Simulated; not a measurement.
## Do the potentials matter for GW? Si3N4 (P6_3/m) at Γ

Aim: G0W0 levels of Si3N4 (P6_3/m) at Γ with PAW set soft_1, hard PAW, norm-conserving and all-electron data.

Calculated with an electronic-structure code; G0W0 on PBE, plane waves, several kinds of atomic data.

### Step 1. Starting point

Symmetry: P6_3/m, No. 176, hexagonal system. The conventional cell has a = 7.604 Å, b = 7.604 Å, c = 2.906 Å, α = 90.00°, β = 90.00°, γ = 120.00°. Si has 4 N at 1.73 to 1.74 Å nearest. Nearest to N lie 3 Si at 1.74 Å. Nearest to N lie 3 Si at 1.73 Å. Farther neighbours and most contacts between anions are not listed.

Structure file:

```
Si N
1.0
     7.60440    0.00000    0.00000
    -3.80220    6.58560    0.00000
     0.00000    0.00000    2.90630
Si N
6 8
Direct
  0.76848 0.17456 0.25000
  0.59392 0.76848 0.75000
  0.82544 0.59392 0.25000
  0.23152 0.82544 0.75000
  0.40608 0.23152 0.25000
  0.17456 0.40608 0.75000
  0.03050 0.33024 0.25000
  0.70026 0.03050 0.75000
  0.66976 0.70026 0.25000
  0.96950 0.66976 0.75000
  0.29974 0.96950 0.25000
  0.33024 0.29974 0.75000
  0.66667 0.33333 0.25000
  0.33333 0.66667 0.75000
```

The cell and positions come from the Crystallography Open Database and are kept as given unless a step says otherwise.

### Step 2. PAW set soft_1 data

G0W0 replaces the xc potential by the self-energy, built once from these orbitals. Only a window of levels is corrected, while the sums run over the empty bands that the input names. This step takes PAW set soft_1 files.

This step: G0W0 on PBE, plane waves, PAW; PAW set soft_1.

File input.yaml:

```yaml
crystal:
  lattice:
    - [7.6044, 0.0, 0.0]
    - [-3.8022, 6.5856035805, 0.0]
    - [0.0, 0.0, 2.9063]
  atoms:
    - { symbol: Si, position: [0.768477, 0.174557, 0.25] }
    - { symbol: Si, position: [0.59392, 0.768477, 0.75] }
    - { symbol: Si, position: [0.825443, 0.59392, 0.25] }
    - { symbol: Si, position: [0.231523, 0.825443, 0.75] }
    - { symbol: Si, position: [0.40608, 0.231523, 0.25] }
    - { symbol: Si, position: [0.174557, 0.40608, 0.75] }
    - { symbol: "N", position: [0.0305, 0.33024, 0.25] }
    - { symbol: "N", position: [0.70026, 0.0305, 0.75] }
    - { symbol: "N", position: [0.66976, 0.70026, 0.25] }
    - { symbol: "N", position: [0.9695, 0.66976, 0.75] }
    - { symbol: "N", position: [0.29974, 0.9695, 0.25] }
    - { symbol: "N", position: [0.33024, 0.29974, 0.75] }
    - { symbol: "N", position: [0.6666666667, 0.3333333333, 0.25] }
    - { symbol: "N", position: [0.3333333333, 0.6666666667, 0.75] }
kpoints:
  mp_grid: { grid: [3, 3, 4] }
hamiltonian:
  xc: pbe
  pseudopotentials: { kind: paw, paw: { folder: soft_1 } }
scf:
  occupations: { method: fixed }
gw:
  n_empty_bands: 607
  ecut_chi: 150.0
  qp_bands: [v6, c3]
  qp_kpoints: [[0, 0, 0]]
  screening: { model: contour_deformation }
```

Launch:

```sh
> dft run input.yaml --threads 2 --pin off --max-ram 73728MiB --backend cuda --events-out ev --progress --plain --runs-dir out --devices 1 --max-vram 13GiB
```

Numbers of over 12 decimals in the logs are rounded to 6 here.

The log of the run:

```text
GPUs: using 1 of 1 available (devices: 1).
Engine: dft, x86_64-unknown-linux-gnu
Pseudopotentials: kind: paw
Pseudopotential: Si, paw, valence charge 4, recommended cutoff 420 eV (normal), soft_1/Si.paw
Pseudopotential: N, paw, valence charge 5, recommended cutoff 420 eV (normal), soft_1/N.paw
Functional definition: PBE
  parameter kappa = 0.804
  parameter beta = 0.066725
  exchange = pbe_x(kappa = kappa, mu = beta*pi^2/3)
  correlation = pbe_c(beta = beta)
device memory: the entry about to start is reckoned to put 1.7 GiB on a device that reports 39.1 GiB free (of which the cap on the GPU budget leaves the run 13.0 GiB)
GPU FFT provider: cuFFT
GPU libraries: cuBLAS 13.8.2, cuFFT 12.4.0, cuSOLVER 12.3.4
Crystal: 14 atoms, lattice volume = 145.546 Å³
Basis set: ecut = 420 eV, 2823 PW (Γ)
Bands: 46, of which v1, the nominal top of the filled ones, is band 32 counted from 1 (31 counted from 0)
Symmetry: 12 space group operations
Space group: P63/m (ITA 176), of the structure as read, at distance tolerance 5.3e-5 Å
k-points: 9 of 36
Non-local potential: Si, projectors of the file, l = 0: 2, l = 1: 2, l = 2: 1
Non-local potential: N, projectors of the file, l = 0: 2, l = 1: 2, l = 2: 1
PAW form: soft (Blöchl's): semilocal exchange-correlation on the pseudo side does not see the compensation charge
PAW one-centre angular grid: Si, 110 points (default); XC on 64 Gauss nodes
PAW one-centre angular grid: N, 110 points (default); XC on 64 Gauss nodes
Initial density: superposition of atomic densities (chi_scale 0.1, normalization cell, long waves kept (reshape's long-wave potential 0.02 eV rms))
Initial wavefunctions: pseudopotential atomic-orbital guess
GPU buffer pool allocated for 58320 grid points (all kernels)
GPU transforms: local potential and band sums: pruned to the plane-wave sphere, on 54×54×20
Functional: x = pbe(κ = 0.804, μ = 0.219515), c = pbe(β = 0.066725)
SCF iter   1: F=—  HF=-6913.295268 eV  |F-HF|=—  |Δ(HF+E_count)|=         —  Δρ=1.57e-1  dr2=3.74e1  ethr=3.10e-3  ⟨swp⟩=5.0  Hψ=1621  notcnv=0  defer=98
preconditioner: auto → Resta (q_TF=auto, 2.379 Å⁻¹)  ε∞=3.5  [insulator: Δε(μ)=6.053 eV  Ē_g=15.568 eV  n_scr=32 (ndim 8)  ℏωp=24.6 eV  f_vac=0.009  ε∞_Penn≈3.5]
SCF iter   2: F=—  HF=-6901.987923 eV  |F-HF|=—  |Δ(HF+E_count)|=    1.13e1  Δρ=4.97e-2  dr2=2.09e0  ethr=3.10e-3  ⟨swp⟩=3.6  Hψ=1110  notcnv=0  defer=94
SCF iter   3: F=—  HF=-6901.729278 eV  |F-HF|=—  |Δ(HF+E_count)|=   2.59e-1  Δρ=2.50e-2  dr2=5.07e-1  ethr=3.10e-3  ⟨swp⟩=1.0  Hψ=457  notcnv=0  defer=84
SCF iter   4: F=—  HF=-6901.713723 eV  |F-HF|=—  |Δ(HF+E_count)|=   1.56e-2  Δρ=2.19e-3  dr2=8.48e-3  ethr=7.92e-4  ⟨swp⟩=2.1  Hψ=396  notcnv=0  defer=104
SCF iter   5: F=—  HF=-6901.720958 eV  |F-HF|=—  |Δ(HF+E_count)|=   7.23e-3  Δρ=1.55e-3  dr2=3.52e-3  ethr=1.33e-5  ⟨swp⟩=2.9  Hψ=673  notcnv=0  defer=104
SCF iter   6: F=—  HF=-6901.720903 eV  |F-HF|=—  |Δ(HF+E_count)|=   5.45e-5  Δρ=3.91e-4  dr2=2.58e-4  ethr=5.50e-6  ⟨swp⟩=2.1  Hψ=625  notcnv=0  defer=104
SCF iter   7: F=—  HF=-6901.721065 eV  |F-HF|=—  |Δ(HF+E_count)|=   1.61e-4  Δρ=8.09e-5  dr2=1.59e-5  ethr=4.02e-7  ⟨swp⟩=2.0  Hψ=603  notcnv=0  defer=100
SCF iter   8: F=—  HF=-6901.721099 eV  |F-HF|=—  |Δ(HF+E_count)|=   3.46e-5  Δρ=2.05e-5  dr2=7.01e-7  ethr=2.48e-8  ⟨swp⟩=2.0  Hψ=669  notcnv=0  defer=90
SCF iter   9: F=-6901.721101 eV  HF=-6901.721101 eV  |F-HF|=2.17e-8  |Δ(HF+E_count)|=   1.59e-6  Δρ=2.76e-6  dr2=1.00e-8  ethr=1.56e-10  ⟨swp⟩=15.8  Hψ=2430  notcnv=0
SCF 1 converged in 9 iterations: F = -6901.721101 eV  dr2 = 1.00e-8
[...]
device memory: the entry about to start is reckoned to put 2.1 GiB on a device that reports 39.3 GiB free (of which the cap on the GPU budget leaves the run 13.0 GiB)
NSCF: frozen V_eff on 9 k-points
[...]
device memory: the entry about to start is reckoned to put 3.9 GiB on a device that reports 40.0 GiB free (of which the cap on the GPU budget leaves the run 13.0 GiB)
NSCF: frozen V_eff on 9 k-points
G₀W₀ screening: q 1/9
[... further progress lines ...]
device memory: the entry about to start is reckoned to put 0.6 GiB on a device that reports 53.5 GiB free (of which the cap on the GPU budget leaves the run 13.0 GiB)
NSCF: frozen V_eff on 1 k-points
device memory: the entry about to start is reckoned to put 0.6 GiB on a device that reports 53.1 GiB free (of which the cap on the GPU budget leaves the run 13.0 GiB)
NSCF: frozen V_eff on 1 k-points
SCF converged after 9 iterations
Free energy (F): -6901.721101 eV
Harris-Foulkes:  -6901.721101 eV  (|F-HF|=2.17e-8)
Internal energy: -6901.721101 eV  (E = F + TS)
E sigma→0 (E₀):  -6901.721101 eV
Fermi energy:    8.226900 eV
--- Per-component energies (eV) ---
  E_band       = 63.946927
  E_kinetic    = 1336.355470
  E_local      = -2030.166333  (includes V_loc(G=0)·N_el)
  E_nonlocal   = 405.664415
  E_hartree    = 719.157523
  E_xc         = -828.776731
  E_vxc        = -908.733567  (∫ρ·V_xc dr)
  E_paw        = -4099.010523  (= ΣΔE_a)
  E_vpaw       = -177.496320  (= ΣTr[D̂ρ^β])
  E_aug_tail   = 0.007446  (compensation charges beyond the density's cutoff)
  E_ewald      = -2404.952369
  E_smearing   = -0.000000  (= −TS)
  E_closure    = 0.000000  (closes the sum)
  Σ components = -6901.721101   (vs F -6901.721101, Δ=0.00e0)
--- Band table (eV; the first three rows and the last of 9) ---
  k-point 0: bands = [... 28 lower, 7.0100, 7.8383, 7.8965, 8.1033, 12.6213, 13.0378, 13.1921, 13.1921, ... 10 higher]
  k-point 1: bands = [... 28 lower, 6.7188, 6.9718, 6.9718, 8.2269, 13.9994, 13.9994, 14.8659, 15.0404, ... 10 higher]
  k-point 2: bands = [... 28 lower, 6.6665, 6.6665, 6.9516, 6.9516, 13.0170, 13.0170, 13.0170, 13.0170, ... 10 higher]
  k-point 8: bands = [... 28 lower, 6.8897, 6.8897, 7.1799, 7.1799, 13.3302, 13.3302, 14.1461, 14.1461, ... 10 higher]
--- G₀W₀: contour deformation, 6 samples at zero and on the imaginary axis and 1 off it, 36 q-points, 607 empty bands' worth ---
  eigenvalues of the whole cell's RPA ε∞ on this k-mesh (on a slab, of 1 + 4πα/V) = 3.9935, 3.9935, 4.2620; static W/v taken at q = 0 is 0.240650
  bands read: the sum over 639 bands ends inside a degenerate multiplet in 3 slots, whose members it reads at an even weight; the widest, k=2: bands 639 to 642 (counted from 1) at 1/4 each
    ik  band        ε_KS         Σx   Σc(E_QP)       V_xc       Z   E_QP_lin       E_QP  E_QP is
     0    27      6.7533   -21.5930     3.1664   -17.3859  0.7920     5.7034     5.7126  root
     0    28      7.0100   -21.5623     3.1252   -17.4010  0.7928     5.9649     5.9739  root
     0    29      7.0100   -21.5623     3.1252   -17.4010  0.7928     5.9649     5.9739  root
     0    30      7.8383   -21.6516     3.2524   -17.4036  0.7885     6.8341     6.8427  root
     0    31      7.8965   -21.7688     3.1138   -17.6903  0.7896     6.9242     6.9318  root
     0    32      8.1033   -21.8963     3.2416   -17.6882  0.7890     7.1290     7.1368  root
     0    33     12.6213    -7.1588    -4.5244   -12.4840  0.8334    13.4263    13.4221  root
     0    34     13.0378    -8.5278    -4.2215   -13.4080  0.8287    13.6993    13.6965  root
     0    35     13.1921    -8.1400    -4.5619   -13.5837  0.8261    14.0793    14.0739  root
```

Run time: 13 s. Hardware: 1 × NVIDIA H100 80GB HBM3 (shared by 6 runs) with 2 threads of AMD EPYC 7R13 (Zen 3), shared host; peak memory 1.5 GiB; 18 s of CPU time.

This step gave:

```yaml
bands_summed: 639
rpa_eps_infinity_on_this_mesh_eigenvalues: 3.994, 3.994, 4.262
plane_waves_in_the_screening_matrix: 611
q_points_in_the_mesh: 36
least_direct_g0w0_gap_on_the_computed_points: 6.285 eV
```

### Step 3. Hard PAW data

This step: G0W0 on PBE, plane waves, PAW.

input.yaml: that of step 2 with these lines changed.

```diff
@@ -24,3 +24,3 @@
   xc: pbe
-  pseudopotentials: { kind: paw, paw: { folder: soft_1 } }
+  pseudopotentials: { kind: paw, source: dft }
 scf:
```

The log of the run:

```text
GPUs: using 1 of 1 available (devices: 1).
[...]
GPU FFT provider: cuFFT
GPU libraries: cuBLAS 13.8.2, cuFFT 12.4.0, cuSOLVER 12.3.4
Crystal: 14 atoms, lattice volume = 145.546 Å³
Basis set: ecut = 870 eV, 8425 PW (Γ)
Bands: 46, of which v1, the nominal top of the filled ones, is band 32 counted from 1 (31 counted from 0)
[... 1 set-up line left out ...]
[...]
k-points: 9 of 36
[...]
GPU buffer pool allocated for 168750 grid points (all kernels)
[...]
SCF iter   1: F=—  HF=-6912.448712 eV  |F-HF|=—  |Δ(HF+E_count)|=         —  Δρ=1.65e-1  dr2=3.93e1  ethr=3.10e-3  ⟨swp⟩=6.1  Hψ=1906  notcnv=0  defer=96
[...]
SCF iter   9: F=-6901.190708 eV  HF=-6901.190708 eV  |F-HF|=1.60e-8  |Δ(HF+E_count)|=   1.78e-6  Δρ=3.40e-6  dr2=1.59e-8  ethr=1.56e-10  ⟨swp⟩=16.8  Hψ=2780  notcnv=0
SCF 1 converged in 9 iterations: F = -6901.190708 eV  dr2 = 1.59e-8
[...]
NSCF: frozen V_eff on 9 k-points
[...]
G₀W₀ screening: q 1/9
[... further progress lines ...]
[...]
SCF converged after 9 iterations
Free energy (F): -6901.190708 eV
[...]
Internal energy: -6901.190708 eV  (E = F + TS)
E sigma→0 (E₀):  -6901.190708 eV
Fermi energy:    8.235378 eV
[...]
--- Band table (eV; the first three rows and the last of 9) ---
  k-point 0: bands = [... 28 lower, 7.0159, 7.8470, 7.9050, 8.1119, 12.6232, 13.0547, 13.1968, 13.1968, ... 10 higher]
  k-point 1: bands = [... 28 lower, 6.7260, 6.9779, 6.9779, 8.2354, 14.0060, 14.0060, 14.8792, 15.0455, ... 10 higher]
  k-point 2: bands = [... 28 lower, 6.6731, 6.6731, 6.9591, 6.9591, 13.0229, 13.0229, 13.0229, 13.0229, ... 10 higher]
  k-point 8: bands = [... 28 lower, 6.8962, 6.8962, 7.1873, 7.1873, 13.3364, 13.3364, 14.1531, 14.1531, ... 10 higher]
[...]
0    27      6.7591   -21.5232     3.1495   -17.3510  0.7918     5.7275     5.7364  root
     0    28      7.0159   -21.5135     3.1101   -17.3753  0.7927     5.9790     5.9879  root
     0    29      7.0159   -21.5135     3.1101   -17.3753  0.7927     5.9790     5.9879  root
     0    30      7.8470   -21.6136     3.2376   -17.3818  0.7884     6.8443     6.8528  root
     0    31      7.9050   -21.7524     3.1021   -17.6769  0.7895     6.9238     6.9315  root
     0    32      8.1119   -21.8529     3.2264   -17.6639  0.7889     7.1417     7.1494  root
     0    33     12.6232    -7.0486    -4.5461   -12.4276  0.8331    13.4608    13.4562  root
     0    34     13.0547    -8.4764    -4.2215   -13.3600  0.8287    13.7196    13.7168  root
     0    35     13.1968    -8.0408    -4.5835   -13.5284  0.8258    14.1065    14.1008  root
```

Wall time 20 s (1 × NVIDIA H100 80GB HBM3 (shared by 6 runs) with 2 threads); peak memory 2.2 GiB.

This step gave:

```
bands summed                                 : 639
RPA ε∞ on this mesh (eigenvalues)            : 3.990, 3.990, 4.259
plane waves in the screening matrix          : 611
q-points in the mesh                         : 36
least direct G0W0 gap on the computed points : 6.307 eV
```

### Step 4. Norm-conserving data

This step: G0W0 on PBE, plane waves, norm-conserving pseudopotentials.

input.yaml: that of step 3 with these lines changed.

```diff
@@ -24,3 +24,3 @@
   xc: pbe
-  pseudopotentials: { kind: paw, source: dft }
+  pseudopotentials: { kind: nc }
 scf:
```

The log of the run:

```text
GPUs: using 1 of 1 available (devices: 1).
[...]
GPU FFT provider: cuFFT
GPU libraries: cuBLAS 13.8.2, cuFFT 12.4.0, cuSOLVER 12.3.4
Crystal: 14 atoms, lattice volume = 145.546 Å³
Basis set: ecut = 1240 eV, 14549 PW (Γ)
Bands: 46, of which v1, the nominal top of the filled ones, is band 32 counted from 1 (31 counted from 0)
[... 1 set-up line left out ...]
[...]
k-points: 9 of 36
[...]
0    30      7.8508   -21.6430     3.2461   -17.3910  0.7884     6.8363     6.8450  root
     0    31      7.9087   -21.7629     3.1080   -17.6795  0.7895     6.9255     6.9333  root
     0    32      8.1165   -21.8884     3.2348   -17.6756  0.7889     7.1306     7.1386  root
     0    33     12.6152    -7.1546    -4.5275   -12.4898  0.8333    13.4271    13.4228  root
     0    34     13.0533    -8.4969    -4.2170   -13.3798  0.8287    13.7221    13.7193  root
     0    35     13.1898    -8.1359    -4.5644   -13.5872  0.8260    14.0820    14.0766  root
[key lines of the parts left out:]
SCF converged after 9 iterations
Free energy (F): -3061.707941 eV
Fermi energy:    8.240491 eV
```

Wall time 28 s (1 × NVIDIA H100 80GB HBM3 (shared by 6 runs) with 2 threads); peak memory 3.1 GiB.

This step gave:

```yaml
bands_summed: 639
rpa_eps_infinity_on_this_mesh_eigenvalues: 4.000, 4.000, 4.271
plane_waves_in_the_screening_matrix: 611
least_direct_g0w0_gap_on_the_computed_points: 6.284 eV
```

### Step 5. All-electron data

This step: G0W0 on PBE, plane waves, all-electron datasets made for the crystal.

input.yaml: that of step 4 with these lines changed.

```diff
@@ -24,3 +24,3 @@
   xc: pbe
-  pseudopotentials: { kind: nc }
+  pseudopotentials: { kind: all_electron }
 scf:
```

The log of the run:

```text
GPUs: using 1 of 1 available (devices: 1).
[...]
GPU FFT provider: cuFFT
GPU libraries: cuBLAS 13.8.2, cuFFT 12.4.0, cuSOLVER 12.3.4
Crystal: 14 atoms, lattice volume = 145.546 Å³
Basis set: ecut = 2640 eV, 44821 PW (Γ), exchange–correlation on 256×256×100 points (8 copies of the dense FFT grid, shifted against one another)
Bands: 84, of which v1, the nominal top of the filled ones, is band 70 counted from 1 (69 counted from 0)
[...]
0    68      9.1917   -21.6510     3.2353   -17.3971  0.7897     8.1642     8.1731  root
     0    69      9.2542   -21.7684     3.0982   -17.6840  0.7908     8.2601     8.2680  root
     0    70      9.4568   -21.8944     3.2252   -17.6798  0.7902     8.4593     8.4674  root
     0    71     13.9731    -7.1301    -4.6026   -12.4605  0.8347    14.7043    14.7008  root
     0    72     14.4071    -8.4735    -4.2539   -13.3499  0.8301    15.0321    15.0296  root
     0    73     14.5465    -8.1097    -4.6340   -13.5580  0.8274    15.3653    15.3608  root
[key lines of the parts left out:]
SCF converged after 9 iterations
Free energy (F): -59289.464685 eV
Fermi energy:    9.583930 eV
```

Wall time 84 s (1 × NVIDIA H100 80GB HBM3 (shared by 6 runs) with 2 threads); peak memory 8.2 GiB.

This step gave:

```yaml
bands_summed: 677
rpa_eps_infinity_on_this_mesh_eigenvalues: 4.015, 4.015, 4.285
plane_waves_in_the_screening_matrix: 611
least_direct_g0w0_gap_on_the_computed_points: 6.233 eV
```

### Step 6. The levels at Γ

PBE levels at Γ, in eV from the top filled level at Γ, which need not be the valence top:

```tsv
band	PAW set soft_1	hard PAW	norm-conserving	all-electron
v6	-1.350	-1.353	-1.354	-1.351
v5	-1.093	-1.096	-1.095	-1.093
v4	-1.093	-1.096	-1.095	-1.093
v3	-0.265	-0.265	-0.266	-0.265
v2	-0.207	-0.207	-0.208	-0.203
v1	0.000	0.000	0.000	0.000
c1	4.518	4.511	4.499	4.516
c2	4.934	4.943	4.937	4.950
c3	5.089	5.085	5.073	5.090
```

G0W0 levels at Γ, in eV from the top filled level at Γ, which need not be the valence top:

```tsv
band	PAW set soft_1	hard PAW	norm-conserving	all-electron
v6	-1.424	-1.413	-1.427	-1.427
v5	-1.163	-1.162	-1.163	-1.163
v4	-1.163	-1.162	-1.163	-1.163
v3	-0.294	-0.297	-0.294	-0.294
v2	-0.205	-0.218	-0.205	-0.199
v1	0.000	0.000	0.000	0.000
c1	6.285	6.307	6.284	6.233
c2	6.560	6.567	6.581	6.562
c3	6.937	6.951	6.938	6.893
```

Times are wall times on 1 × NVIDIA H100 80GB HBM3 (shared by 6 runs) with 2 threads of AMD EPYC 7R13 (Zen 3), shared host, good to a factor of about two.

```tsv
data	cutoff (eV)	plane waves	electrons	time	host memory (GiB)
PAW set soft_1	420	2823	64.0	13 s	1.5
hard PAW	870	8425	64.0	20 s	2.2
norm-conserving	1240	14549	64.0	28 s	3.1
all-electron	2640	44821	140.0	84 s	8.2
```

### Step 7. Results

| Property | Result |
| --- | --- |
| PAW set soft_1 | direct gap at Γ 6.29 eV (start 4.52 eV) |
| hard PAW | direct gap at Γ 6.31 eV (start 4.51 eV) |
| norm-conserving | direct gap at Γ 6.28 eV (start 4.50 eV) |
| all-electron | direct gap at Γ 6.23 eV (start 4.52 eV) |
| settings | 3×3×4 mesh, 607 empty bands, screening to 150 eV |

What this shows: Against the all-electron run, the direct G0W0 gap at Γ differs by +0.05 eV (PAW set soft_1), +0.07 eV (hard PAW) and +0.05 eV (norm-conserving), and the starting gap by +0.002, −0.01 and −0.02 eV. The largest difference in any level is +0.07 eV, for c1 on hard PAW data. All runs share mesh, empty bands and screening cutoff, which are modest; harder data converge more slowly in bands, so part of the differences is basis error.

[Paths, hosts, dates, memory and timing lines, banners, echoed tables and standing remarks are left out of the program output.]

[Logs are printed without paths, hosts, clocks, repeated set-up lines and the standing remarks that a program may print on its own settings, such as how far it seeks lower states.]

[Runs of the session that timed out or met a known fault of the program may be left out.]

[Cells called generated may have been cut or substituted from an entry of the Crystallography Open Database or the Materials Project.]

[Hosts, paths, dates, database ids (printed as entryN), source tags and the programs' standing remarks are cut or masked in the printed files.]
